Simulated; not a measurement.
## The substitutional impurity K_Li in LiF (Fm-3m) at charge +1

Wanted: the geometry of K_Li at charge +1 in LiF (Fm-3m), and the states that it brings. We take a cell of 54 host atoms with 1 Li taken out and 1 K put in.

Calculated with an electronic-structure code; plane-wave PAW DFT, PBEsol; relaxation and single points of a defect supercell at fixed charge in a uniform background.

## 1. The starting structure

The cell holds 54 atoms: 26 Li, 27 F and 1 K. Cell: a = 8.499 Å, b = 8.499 Å, c = 8.499 Å, α = 60.0°, β = 60.0°, γ = 60.0°. It derives from LiF (space group Fm-3m). Nearest the centre at fractional (0.667, 0.667, 0.333): K51 at 0.00 Å, F28 at 2.00 Å, F34 at 2.00 Å, F32 at 2.00 Å, F44 at 2.00 Å, F46 at 2.00 Å, F50 at 2.00 Å, Li13 at 2.83 Å. The cell carries charge +1.

Coordinates:

```xyz
54
Lattice="0.0000 6.0099 6.0099 6.0099 0.0000 6.0099 6.0099 6.0099 0.0000" Properties=species:S:1:pos:R:3 pbc="T T T"
Li    0.0000    0.0000    0.0000
F     2.0033    2.0033    2.0033
Li    2.0033    2.0033    0.0000
F     4.0066    4.0066    2.0033
Li    4.0066    4.0066    0.0000
F     6.0099    6.0099    2.0033
Li    2.0033    0.0000    2.0033
F     4.0066    2.0033    4.0066
Li    4.0066    2.0033    2.0033
F     6.0099    4.0066    4.0066
Li    6.0099    4.0066    2.0033
F     8.0132    6.0099    4.0066
Li    4.0066    0.0000    4.0066
F     6.0099    2.0033    6.0099
Li    6.0099    2.0033    4.0066
F     8.0132    4.0066    6.0099
Li    8.0132    4.0066    4.0066
F    10.0165    6.0099    6.0099
Li    0.0000    2.0033    2.0033
F     2.0033    4.0066    4.0066
Li    2.0033    4.0066    2.0033
F     4.0066    6.0099    4.0066
Li    4.0066    6.0099    2.0033
F     6.0099    8.0132    4.0066
Li    2.0033    2.0033    4.0066
F     4.0066    4.0066    6.0099
Li    4.0066    4.0066    4.0066
F     6.0099    6.0099    6.0099
Li    6.0099    6.0099    4.0066
F     8.0132    8.0132    6.0099
Li    4.0066    2.0033    6.0099
F     6.0099    4.0066    8.0132
Li    6.0099    4.0066    6.0099
F     8.0132    6.0099    8.0132
Li    8.0132    6.0099    6.0099
F    10.0165    8.0132    8.0132
Li    0.0000    4.0066    4.0066
F     2.0033    6.0099    6.0099
Li    2.0033    6.0099    4.0066
F     4.0066    8.0132    6.0099
Li    4.0066    8.0132    4.0066
F     6.0099   10.0165    6.0099
Li    2.0033    4.0066    6.0099
F     4.0066    6.0099    8.0132
Li    4.0066    6.0099    6.0099
F     6.0099    8.0132    8.0132
Li    6.0099    8.0132    6.0099
F     8.0132   10.0165    8.0132
Li    4.0066    4.0066    8.0132
F     6.0099    6.0099   10.0165
K     6.0099    6.0099    8.0132
F     8.0132    8.0132   10.0165
Li    8.0132    8.0132    8.0132
F    10.0165   10.0165   10.0165
```

Known beforehand: the electronic dielectric constant, 2.09, and the static one, 9.46, from a response run on this crystal (DFPT, PBEsol) at that run's own cell.

The cell's shortest repeat is 8.5 Å.

Spin is on, and the cell's moment is fixed at 1 μB.

## 2. Relaxing the atoms, PBEsol

Random displacements of about 0.05 Å break the site symmetry at the start, so that the relaxation can reach a distorted minimum if there is one. Forces are taken at one point at (¼, ¼, ¼). The cell holds 1 electron fewer than the neutral one, with a uniform background that keeps it neutral on the whole. The electron count is odd, so at least one spin is unpaired; this run locks the moment at 1 μB.

A first try with fixed occupations did not converge (105 cycles in all, 61 s). This run has a Fermi–Dirac width of 0.01 eV.

File qp1_M1.relax_smeared/input.yaml:

```yaml
crystal:
  lattice:
    - [0.0, 2.00329385, 2.00329385]
    - [2.00329385, 0.0, 2.00329385]
    - [2.00329385, 2.00329385, 0.0]
  atoms:
    - { symbol: Li, position: [0.0, 0.0, 0.0] }
    - { symbol: F, position: [0.5, 0.5, 0.5] }
  supercell: [3, 3, 3]
  defects: [{ substitution: { at: 50, symbol: K } }]
total_charge: 1
basis:
  ecutwfc: 420
  xc_grid: 2
hamiltonian:
  xc: pbesol
  pseudopotentials: { kind: paw, paw: { folder: soft_1 }, xc_functional: pbe }
kpoints:
  mp_grid: { grid: [1, 1, 1], shift: [0.25, 0.25, 0.25] }
magnetization:
  spin_polarized: true
  initial_magnetization: 1
  spin_locking: { lock_magnetization: hard }
scf:
  occupations: { method: fermi_dirac, width: 0.01 }
  max_iter: 60
output:
  forces: true
  charged_corrections: { epsilon: 2.09, static_epsilon: 9.46 }
relax:
  f_tol: 0.02
  max_steps: 80
  random_displacement: { amplitude: 0.05, seed: 446 }
checkpoint:
  write: "../qp1_M1.relax_smeared.run"
  compress: false
  write_wavefunctions: true
  write_every: 100000
```

The run is started by

```bash
dft run input.yaml --threads 4 --pin off --max-ram 7536MiB --backend cpu --events-out ev --progress --plain --runs-dir out
```

Numbers of over 12 decimals in the logs are rounded to 6 here.

Log:

```text
[... repeated set-up lines and file paths are left out, and long positions are rounded to six places ...]
Engine: dft, aarch64-unknown-linux-gnu
Pseudopotentials: kind: paw
Pseudopotential: Li, paw, valence charge 3, recommended cutoff 420 eV (normal), soft_1/Li.paw
Pseudopotential: F, paw, valence charge 7, recommended cutoff 420 eV (normal), soft_1/F.paw
Pseudopotential: K, paw, valence charge 9, recommended cutoff 420 eV (normal), soft_1/K.paw
Functional definition: PBEsol
  exchange = pbesol_x
  correlation = pbesol_c
Crystal: 54 atoms, lattice volume = 434.138 Å³
Basis set: ecut = 420 eV, 8441 PW (Γ), exchange–correlation on 120×120×120 points (8 copies of the dense FFT grid, shifted against one another)
Bands: 192, of which v1, the nominal top of the filled ones, is band 138 counted from 1 (137 counted from 0)
Symmetry: 1 space group operations
k-points: 1
Non-local potential: Li, projectors of the file, l = 0: 3, l = 1: 2, l = 2: 1
Non-local potential: F, projectors of the file, l = 0: 2, l = 1: 2, l = 2: 1
Non-local potential: K, projectors of the file, l = 0: 3, l = 1: 2, l = 2: 2
PAW form: soft (Blöchl's): semilocal exchange-correlation on the pseudo side does not see the compensation charge
PAW frozen core: F, regenerated for the run's functional, and the local potential with it (the file was generated under x = pbe(κ = 0.804, μ = 0.219515), c = pbe(β = 0.066725))
PAW frozen core: K, regenerated for the run's functional, and the local potential with it (the file was generated under x = pbe(κ = 0.804, μ = 0.219515), c = pbe(β = 0.066725))
PAW one-centre angular grid: Li, 110 points (default); XC on 64 Gauss nodes
PAW one-centre angular grid: F, 110 points (default); XC on 64 Gauss nodes
PAW one-centre angular grid: K, 110 points (default); XC on 64 Gauss nodes
Initial density: superposition of atomic densities (chi_scale 0.1, normalization cell, long waves kept (reshape's long-wave potential 0.19 eV rms))
Starting moments: Σ|m| = 1 μB on 54 of 54 sites
Initial wavefunctions: pseudopotential atomic-orbital guess
Functional: x = pbesol(κ = 0.804, μ = 0.123457), c = pbesol(β = 0.046)
SCF iter   1: F=—  HF=-28488.588910 eV  |F-HF|=—  |Δ(HF+E_count)|=         —  Δρ=4.37e-2 (↑3.53e-2 ↓4.37e-2)  dr2=2.74e1  dr2_m=3.36e-1  M=1.000 μB ∫|m|=1.027 μB  β_m=0.30  ethr=3.10e-3  ⟨swp⟩=6.0  Hψ=1697  notcnv=0  defer=80
preconditioner: auto → Kerker (q_TF=auto, 2.528 Å⁻¹)  [metal: Δε(μ)=0.010 eV  Ē_g=19.108 eV  σ=0.010 eV  W_gap=0.24  n_scr=112 (ndim 8)  ℏωp=26.5 eV  f_vac=0.000  D(μ)=47.05/eV (n_scr^D=608)]
spin=Collinear: Kerker preconditioning applied to the charge; magnetization (m = ρ↑ − ρ↓) channel mixes plain (no charge-response kernel on spin).
SCF iter   2: F=—  HF=-28486.826572 eV  |F-HF|=—  |Δ(HF+E_count)|=    1.76e0  Δρ=3.06e-2 (↑2.53e-2 ↓3.06e-2)  dr2=1.59e1  dr2_m=1.52e-1  M=1.000 μB ∫|m|=1.029 μB  β_m=0.56  ethr=3.10e-3  ⟨swp⟩=3.0  Hψ=680  notcnv=0  defer=100
SCF iter   3: F=—  HF=-28486.576184 eV  |F-HF|=—  |Δ(HF+E_count)|=   2.50e-1  Δρ=4.91e-2 (↑1.64e-2 ↓4.91e-2)  dr2=1.59e1  dr2_m=1.45e0  M=1.000 μB ∫|m|=1.142 μB  β_m=0.47  ethr=3.10e-3  ⟨swp⟩=4.0  Hψ=978  notcnv=0  defer=90
SCF iter   4: F=—  HF=-28484.746949 eV  |F-HF|=—  |Δ(HF+E_count)|=    1.83e0  Δρ=2.58e-2 (↑5.52e-3 ↓2.58e-2)  dr2=2.46e0  dr2_m=5.86e-1  M=1.000 μB ∫|m|=1.156 μB  β_m=0.48  ethr=3.10e-3  ⟨swp⟩=2.0  Hψ=667  notcnv=0  defer=90
SCF iter   5: F=—  HF=-28484.524458 eV  |F-HF|=—  |Δ(HF+E_count)|=   2.22e-1  Δρ=2.72e-2 (↑5.53e-3 ↓2.72e-2)  dr2=2.81e0  dr2_m=7.19e-1  M=1.000 μB ∫|m|=1.133 μB  β_m=0.48  ethr=8.94e-4  ⟨swp⟩=2.0  Hψ=576  notcnv=0  defer=90
SCF iter   6: F=—  HF=-28484.516128 eV  |F-HF|=—  |Δ(HF+E_count)|=   8.33e-3  Δρ=2.04e-2 (↑5.55e-3 ↓2.04e-2)  dr2=1.68e0  dr2_m=3.90e-1  M=1.000 μB ∫|m|=1.115 μB  β_m=0.45  ethr=8.94e-4  ⟨swp⟩=2.0  Hψ=534  notcnv=0  defer=90
SCF iter   7: F=—  HF=-28484.671926 eV  |F-HF|=—  |Δ(HF+E_count)|=   1.56e-1  Δρ=2.62e-2 (↑4.35e-3 ↓2.62e-2)  dr2=2.85e0  dr2_m=5.86e-1  M=1.000 μB ∫|m|=1.121 μB  β_m=0.33  ethr=6.11e-4  ⟨swp⟩=2.0  Hψ=467  notcnv=0  defer=90
SCF iter   8: F=—  HF=-28484.410314 eV  |F-HF|=—  |Δ(HF+E_count)|=   2.62e-1  Δρ=1.61e-2 (↑2.35e-3 ↓1.61e-2)  dr2=1.02e0  dr2_m=2.43e-1  M=1.000 μB ∫|m|=1.089 μB  β_m=0.66  ethr=6.11e-4  ⟨swp⟩=2.0  Hψ=381  notcnv=0  defer=90
SCF iter   9: F=—  HF=-28484.414485 eV  |F-HF|=—  |Δ(HF+E_count)|=   4.17e-3  Δρ=2.14e-2 (↑1.14e-3 ↓2.14e-2)  dr2=1.72e0  dr2_m=4.50e-1  M=1.000 μB ∫|m|=1.105 μB  β_m=0.51  ethr=3.70e-4  ⟨swp⟩=2.0  Hψ=386  notcnv=0  defer=90
SCF iter  10: F=—  HF=-28484.358359 eV  |F-HF|=—  |Δ(HF+E_count)|=   5.61e-2  Δρ=1.28e-2 (↑3.85e-4 ↓1.28e-2)  dr2=6.06e-1  dr2_m=1.61e-1  M=1.000 μB ∫|m|=1.073 μB  β_m=0.67  ethr=3.70e-4  ⟨swp⟩=1.0  Hψ=368  notcnv=0  defer=90
SCF iter  11: F=—  HF=-28484.346766 eV  |F-HF|=—  |Δ(HF+E_count)|=   1.16e-2  Δρ=1.14e-2 (↑4.68e-4 ↓1.14e-2)  dr2=4.73e-1  dr2_m=1.30e-1  M=1.000 μB ∫|m|=1.068 μB  β_m=0.54  ethr=2.20e-4  ⟨swp⟩=1.0  Hψ=294  notcnv=0  defer=90
SCF iter  12: F=—  HF=-28484.337277 eV  |F-HF|=—  |Δ(HF+E_count)|=   9.49e-3  Δρ=1.80e-3 (↑2.01e-4 ↓1.80e-3)  dr2=1.00e-2  dr2_m=3.15e-3  M=1.000 μB ∫|m|=1.060 μB  β_m=0.77  ethr=1.72e-4  ⟨swp⟩=1.0  Hψ=294  notcnv=0  defer=90
SCF iter  13: F=—  HF=-28484.339626 eV  |F-HF|=—  |Δ(HF+E_count)|=   2.35e-3  Δρ=5.86e-3 (↑3.38e-4 ↓5.86e-3)  dr2=1.24e-1  dr2_m=3.47e-2  M=1.000 μB ∫|m|=1.063 μB  β_m=0.77  ethr=3.64e-6  ⟨swp⟩=2.0  Hψ=509  notcnv=0  defer=90
SCF iter  14: F=—  HF=-28484.344621 eV  |F-HF|=—  |Δ(HF+E_count)|=   4.99e-3  Δρ=8.04e-3 (↑4.87e-4 ↓8.04e-3)  dr2=2.45e-1  dr2_m=6.27e-2  M=1.000 μB ∫|m|=1.068 μB  β_m=0.53  ethr=3.64e-6  ⟨swp⟩=2.0  Hψ=607  notcnv=0  defer=90
SCF iter  15: F=—  HF=-28484.337643 eV  |F-HF|=—  |Δ(HF+E_count)|=   6.98e-3  Δρ=2.89e-3 (↑9.10e-5 ↓2.89e-3)  dr2=3.10e-2  dr2_m=8.28e-3  M=1.000 μB ∫|m|=1.062 μB  β_m=0.67  ethr=3.64e-6  ⟨swp⟩=2.0  Hψ=533  notcnv=0  defer=90
SCF iter  16: F=—  HF=-28484.336960 eV  |F-HF|=—  |Δ(HF+E_count)|=   6.83e-4  Δρ=1.09e-3 (↑6.82e-5 ↓1.09e-3)  dr2=4.38e-3  dr2_m=1.19e-3  M=1.000 μB ∫|m|=1.061 μB  β_m=0.77  ethr=3.64e-6  ⟨swp⟩=1.0  Hψ=294  notcnv=0  defer=90
SCF iter  17: F=—  HF=-28484.337485 eV  |F-HF|=—  |Δ(HF+E_count)|=   5.25e-4  Δρ=2.82e-4 (↑2.72e-5 ↓2.82e-4)  dr2=2.91e-4  dr2_m=7.75e-5  M=1.000 μB ∫|m|=1.061 μB  β_m=0.83  ethr=1.59e-6  ⟨swp⟩=1.0  Hψ=294  notcnv=0  defer=90
SCF iter  18: F=—  HF=-28484.337503 eV  |F-HF|=—  |Δ(HF+E_count)|=   1.77e-5  Δρ=4.34e-4 (↑6.10e-5 ↓4.34e-4)  dr2=7.49e-4  dr2_m=1.77e-4  M=1.000 μB ∫|m|=1.061 μB  β_m=0.83  ethr=1.06e-7  ⟨swp⟩=2.0  Hψ=513  notcnv=0  defer=90
[...]
SCF iter   3: F=—  HF=-28488.407240 eV  |F-HF|=—  |Δ(HF+E_count)|=   4.40e-4  Δρ=6.33e-4 (↑3.79e-4 ↓6.33e-4)  dr2=2.27e-3  dr2_m=3.56e-4  M=1.000 μB ∫|m|=1.066 μB  β_m=0.36  ethr=3.71e-6  ⟨swp⟩=1.0  Hψ=294  notcnv=0  defer=90
SCF iter   4: F=—  HF=-28488.407303 eV  |F-HF|=—  |Δ(HF+E_count)|=   6.21e-5  Δρ=2.85e-4 (↑1.71e-4 ↓2.85e-4)  dr2=8.52e-4  dr2_m=5.69e-5  M=1.000 μB ∫|m|=1.066 μB  β_m=0.37  ethr=8.25e-7  ⟨swp⟩=2.0  Hψ=300  notcnv=0  defer=90
SCF iter   5: F=—  HF=-28488.407271 eV  |F-HF|=—  |Δ(HF+E_count)|=   3.14e-5  Δρ=2.59e-4 (↑7.00e-5 ↓2.59e-4)  dr2=3.28e-4  dr2_m=6.25e-5  M=1.000 μB ∫|m|=1.066 μB  β_m=0.36  ethr=3.10e-7  ⟨swp⟩=2.0  Hψ=300  notcnv=0  defer=90
SCF iter   6: F=—  HF=-28488.407240 eV  |F-HF|=—  |Δ(HF+E_count)|=   3.07e-5  Δρ=2.07e-4 (↑6.16e-5 ↓2.07e-4)  dr2=1.44e-4  dr2_m=4.60e-5  M=1.000 μB ∫|m|=1.066 μB  β_m=0.52  ethr=1.19e-7  ⟨swp⟩=1.0  Hψ=294  notcnv=0  defer=90
SCF iter   7: F=—  HF=-28488.407259 eV  |F-HF|=—  |Δ(HF+E_count)|=   1.80e-5  Δρ=1.54e-4 (↑3.02e-5 ↓1.54e-4)  dr2=8.14e-5  dr2_m=2.37e-5  M=1.000 μB ∫|m|=1.066 μB  β_m=0.48  ethr=5.25e-8  ⟨swp⟩=1.5  Hψ=331  notcnv=0  defer=90
SCF iter   8: F=—  HF=-28488.407839 eV  |F-HF|=—  |Δ(HF+E_count)|=   5.81e-4  Δρ=4.86e-5 (↑1.81e-5 ↓4.86e-5)  dr2=1.64e-5  dr2_m=2.09e-6  M=1.000 μB ∫|m|=1.066 μB  β_m=0.49  ethr=2.96e-8  ⟨swp⟩=1.5  Hψ=363  notcnv=0  defer=90
SCF iter   9: F=—  HF=-28488.407838 eV  |F-HF|=—  |Δ(HF+E_count)|=   7.59e-7  Δρ=2.57e-5 (↑1.26e-5 ↓2.57e-5)  dr2=5.40e-6  dr2_m=5.47e-7  M=1.000 μB ∫|m|=1.066 μB  β_m=0.56  ethr=5.97e-9  ⟨swp⟩=2.0  Hψ=405  notcnv=0  defer=90
SCF iter  10: F=—  HF=-28488.407838 eV  |F-HF|=—  |Δ(HF+E_count)|=   1.16e-7  Δρ=2.69e-5 (↑7.19e-6 ↓2.69e-5)  dr2=3.96e-6  dr2_m=6.66e-7  M=1.000 μB ∫|m|=1.066 μB  β_m=0.73  ethr=1.96e-9  ⟨swp⟩=1.0  Hψ=294  notcnv=0  defer=90
SCF iter  11: F=—  HF=-28488.407839 eV  |F-HF|=—  |Δ(HF+E_count)|=   5.63e-7  Δρ=6.28e-5 (↑7.32e-6 ↓6.28e-5)  dr2=1.46e-5  dr2_m=3.52e-6  M=1.000 μB ∫|m|=1.066 μB  β_m=0.51  ethr=1.44e-9  ⟨swp⟩=2.0  Hψ=487  notcnv=0  defer=90  recentre
SCF iter  12: F=—  HF=-28488.407838 eV  |F-HF|=—  |Δ(HF+E_count)|=   7.23e-7  Δρ=2.20e-5 (↑3.96e-6 ↓2.20e-5)  dr2=2.25e-6  dr2_m=4.50e-7  M=1.000 μB ∫|m|=1.066 μB  β_m=0.50  ethr=1.44e-9  ⟨swp⟩=2.0  Hψ=464  notcnv=0  defer=90
SCF iter  13: F=—  HF=-28488.407838 eV  |F-HF|=—  |Δ(HF+E_count)|=   1.95e-7  Δρ=4.73e-6 (↑1.50e-6 ↓4.73e-6)  dr2=2.47e-7  dr2_m=2.02e-8  M=1.000 μB ∫|m|=1.066 μB  β_m=0.52  ethr=8.17e-10  ⟨swp⟩=1.5  Hψ=402  notcnv=0  defer=90
SCF iter  14: F=-28488.407838 eV  HF=-28488.407838 eV  |F-HF|=5.08e-8  |Δ(HF+E_count)|=   3.26e-8  Δρ=4.31e-6 (↑7.97e-7 ↓4.31e-6)  dr2=7.66e-8  dr2_m=1.85e-8  M=1.000 μB ∫|m|=1.066 μB  ethr=3.64e-11  ⟨swp⟩=3.0  Hψ=816  notcnv=0
SCF 6 converged in 14 iterations: F = -28488.407838 eV  dr2 = 7.66e-8
relax step   6: F+E_penalty+E_count = -28488.40783793 eV  Δ(F+E_penalty+E_count) = -1.133e-3 eV  max|allowed force component| = 9.750e-3 eV/Å  Δτ_max = 0.0124 Å  (14 SCF iters, accepted)
NSCF: frozen V_eff on 1 k-points
the band table was solved once a step of the walk had ended and its energy, with any forces and stress, was formed, with the checks that follow a solve (1678 applications of the Hamiltonian). They found nothing against the state; [...]
SCF converged after 14 iterations
Stability checked in part: among states of this total moment the steps that led to this state did not find it unstable. No probe was made; neither looks for a lower state of another moment (fixed_total_moment; see scf.lower_state_search)
Magnetization: 1.0000 μB (138.0000 up, 137.0000 down)
Absolute magnetization: 1.0652 μB (∫|ρ↑−ρ↓|, with the PAW one-centre terms)
Spin contamination: 0.0003 ħ² per cell (⟨S²⟩ above its minimum at these occupations)
Per-site moments (μB) at R_I (Å): [(0.000202432, 0.746296), (0.049004, 0.805351), (-8.542898454652706e-5, 0.823022), [... 51 left out ...]
Free energy (F): -28488.407838 eV
Harris-Foulkes:  -28488.407838 eV  (|F-HF|=5.08e-8)
Internal energy: -28488.393978 eV  (E = F + TS)
E sigma→0 (E₀):  -28488.400908 eV
Entropy (-TS):   -0.013860 eV (-0.257 meV/atom)
Fermi energy:    1.456552 (↑ 6.053994, ↓ 1.456551) eV
--- Per-component energies (eV) ---
  E_band       = -3050.411290
  E_kinetic    = 6062.042356
  E_local      = -17584.019317  (includes V_loc(G=0)·N_el)
  E_nonlocal   = 1875.079754
  E_hartree    = 6081.127119
  E_xc         = -2437.264237
  E_vxc        = -3140.105126  (∫ρ·V_xc dr)
  E_paw        = -6703.311000  (= ΣΔE_a)
  E_vpaw       = -2425.689286  (= ΣTr[D̂ρ^β])
  E_aug_tail   = 0.026079  (compensation charges beyond the density's cutoff)
  E_ewald      = -15783.328569
  E_core_change = 1.253837  (= ΣΔE_core)
  E_smearing   = -0.013860  (= −TS)
  E_closure    = -0.000000  (closes the sum)
  E_deformation_potential = 16.322664  (in the stress; not in F)
  Σ components = -28488.407838   (vs F -28488.407838, Δ=0.00e0)
--- Forces (eV/Å), atoms counted from 1 ---
  atom   1  Li    -0.00076801    -0.00103113     0.00909718
  atom   2  F      0.00260207    -0.00237934    -0.00104875
  [... 25 atoms left out ...]
  atom  28  F     -0.00515583    -0.00017474    -0.00212490
  [... 3 atoms left out ...]
  atom  32  F     -0.00070290    -0.00254740    -0.00439636
  [... 1 atom left out ...]
  atom  34  F      0.00563226     0.00348184    -0.00082266
  atom  35  Li     0.00277072    -0.00378900    -0.00105447
  [... 8 atoms left out ...]
  atom  44  F     -0.00536496     0.00051637    -0.00847533
  [... 1 atom left out ...]
  atom  46  F      0.00495259     0.00585744    -0.00403134
  atom  47  Li     0.00126668    -0.00055204    -0.00070058
  [... 2 atoms left out ...]
  atom  50  F      0.00482190     0.00692306    -0.00908673
  atom  51  K      0.00201294     0.00327601    -0.00047142
  [... 1 atom left out ...]
  atom  53  Li     0.00023407     0.00265908    -0.00047605
  [... 1 atom left out ...]
  max |Σ_I F_I| component: 5.95e-5 eV/Å
--- Charged-cell corrections in eV (Makov–Payne, q = +1.000 e, ε = 9.460) ---
  F (periodic)     = -28488.407838  (uncorrected; the corrections below are reported, never added to it)
  E_corr1          = +0.290309  (monopole, q²α_M/2εL)
  F Makov-Payne    = -28488.117529  (F + E_corr1; no measured alignment; for a localised charge, not one spread in a band: unchecked)
  no potential alignment in this run, which stands beside a crystal: run the host's input off dft write-host-input, and read the two finished runs by dft place-levels (neither reads a slab, a wire or a sheet, whose cell leaves a vacuum)
--- Band table (eV) ---
  k-point 0 ↑: bands = ["-38.7625", "-38.7443", "-38.7412", "-38.7352", [... 184 left out ...] "18.7904", "18.8677", "18.8698", "18.8876"]
  k-point 0 ↓: bands = ["-38.7630", "-38.7448", "-38.7417", "-38.7357", [... 184 left out ...] "18.7954", "18.8782", "18.8804", "18.8949"]
--- Relaxed structure (6 steps of the walk, 5 accepted, 0 SCFs on fresh bases) ---
  F+E_penalty+E_count = -28488.40783793 eV   max|allowed force component| = 9.750e-3 eV/Å
  atoms:
    - { symbol: Li, position: [0.006174, 0.005229, -0.004036] }
    - { symbol: F, position: [0.167040, 0.166163, 0.166512] }
    [... 25 atoms left out ...]
    - { symbol: F, position: [0.478159, 0.477018, 0.526460] }
    [... 3 atoms left out ...]
    - { symbol: F, position: [0.478021, 0.859072, 0.144614] }
    [... 1 atom left out ...]
    - { symbol: F, position: [0.474926, 0.854736, 0.522253] }
    - { symbol: Li, position: [0.324750, 0.665862, 0.676054] }
    [... 8 atoms left out ...]
    - { symbol: F, position: [0.859722, 0.477133, 0.144804] }
    [... 1 atom left out ...]
    - { symbol: F, position: [0.855628, 0.473952, 0.522059] }
    - { symbol: Li, position: [0.666997, 0.323614, 0.676036] }
    [... 2 atoms left out ...]
    - { symbol: F, position: [0.855597, 0.854854, 0.141344] }
    - { symbol: K, position: [0.666700, 0.666051, 0.333297] }
    [... 1 atom left out ...]
    - { symbol: Li, position: [0.666032, 0.665404, 0.677541] }
    [... 1 atom left out ...]
```

Wall time 91 s (4 threads of Arm Neoverse V1, shared host); peak memory 1.2 GiB.

Step by step:

```csv
step,energy less that of the first step (eV),largest force component (eV/Å)
1,0.0000,5.0226
2,-3.0472,2.2014
3,-4.0536,0.0740
4,-4.0145,0.1623
5,-4.0692,0.0320
6,-4.0704,0.0097
```

Relaxation step 4 was tried and not accepted.

The atoms that moved most (Å, from the sites as typed, ahead of the random displacement, the mean shift of all atoms taken out):

```
atom      dx      dy      dz  length
 F32   0.024  -0.268   0.025   0.270
 F44  -0.267   0.024   0.024   0.269
 F28   0.022   0.024  -0.267   0.269
 F50  -0.021  -0.022   0.266   0.267
 F34   0.264  -0.020  -0.020   0.265
 F46  -0.022   0.263  -0.020   0.265
Li49  -0.062  -0.062   0.009   0.088
Li33   0.009  -0.061  -0.061   0.086
```

The largest force component ends at 0.0098 eV/Å, within the tolerance of 0.02 eV/Å. The energy fell by 4.07 eV, counted from the randomly displaced start.

Neighbours of K51 at the end:

```
atom  distance (Å)
 F32         2.268
 F44         2.268
 F28         2.269
 F34         2.270
 F46         2.270
 F50         2.270
Li13         2.909
Li37         2.909
Li21         2.910
Li35         2.910
 Li9         2.911
Li47         2.912
Li33         2.916
Li45         2.916
Li49         2.917
Li39         2.920
```

(Continued in part 2 of 2.)

[Logs are printed without paths, hosts, clocks, repeated set-up lines and the standing remarks that a program may print on its own settings, such as how far it seeks lower states.]

[Hosts, paths, dates, database ids (printed as entryN), source tags and the programs' standing remarks are cut or masked in the printed files.]

[A defect's name tells the site on which it was built; relaxed atoms can leave that site.]

[For some hosts the program warned that the k-mesh of the response run may be too coarse for force constants and the static dielectric constant; such warnings are not shown here.]
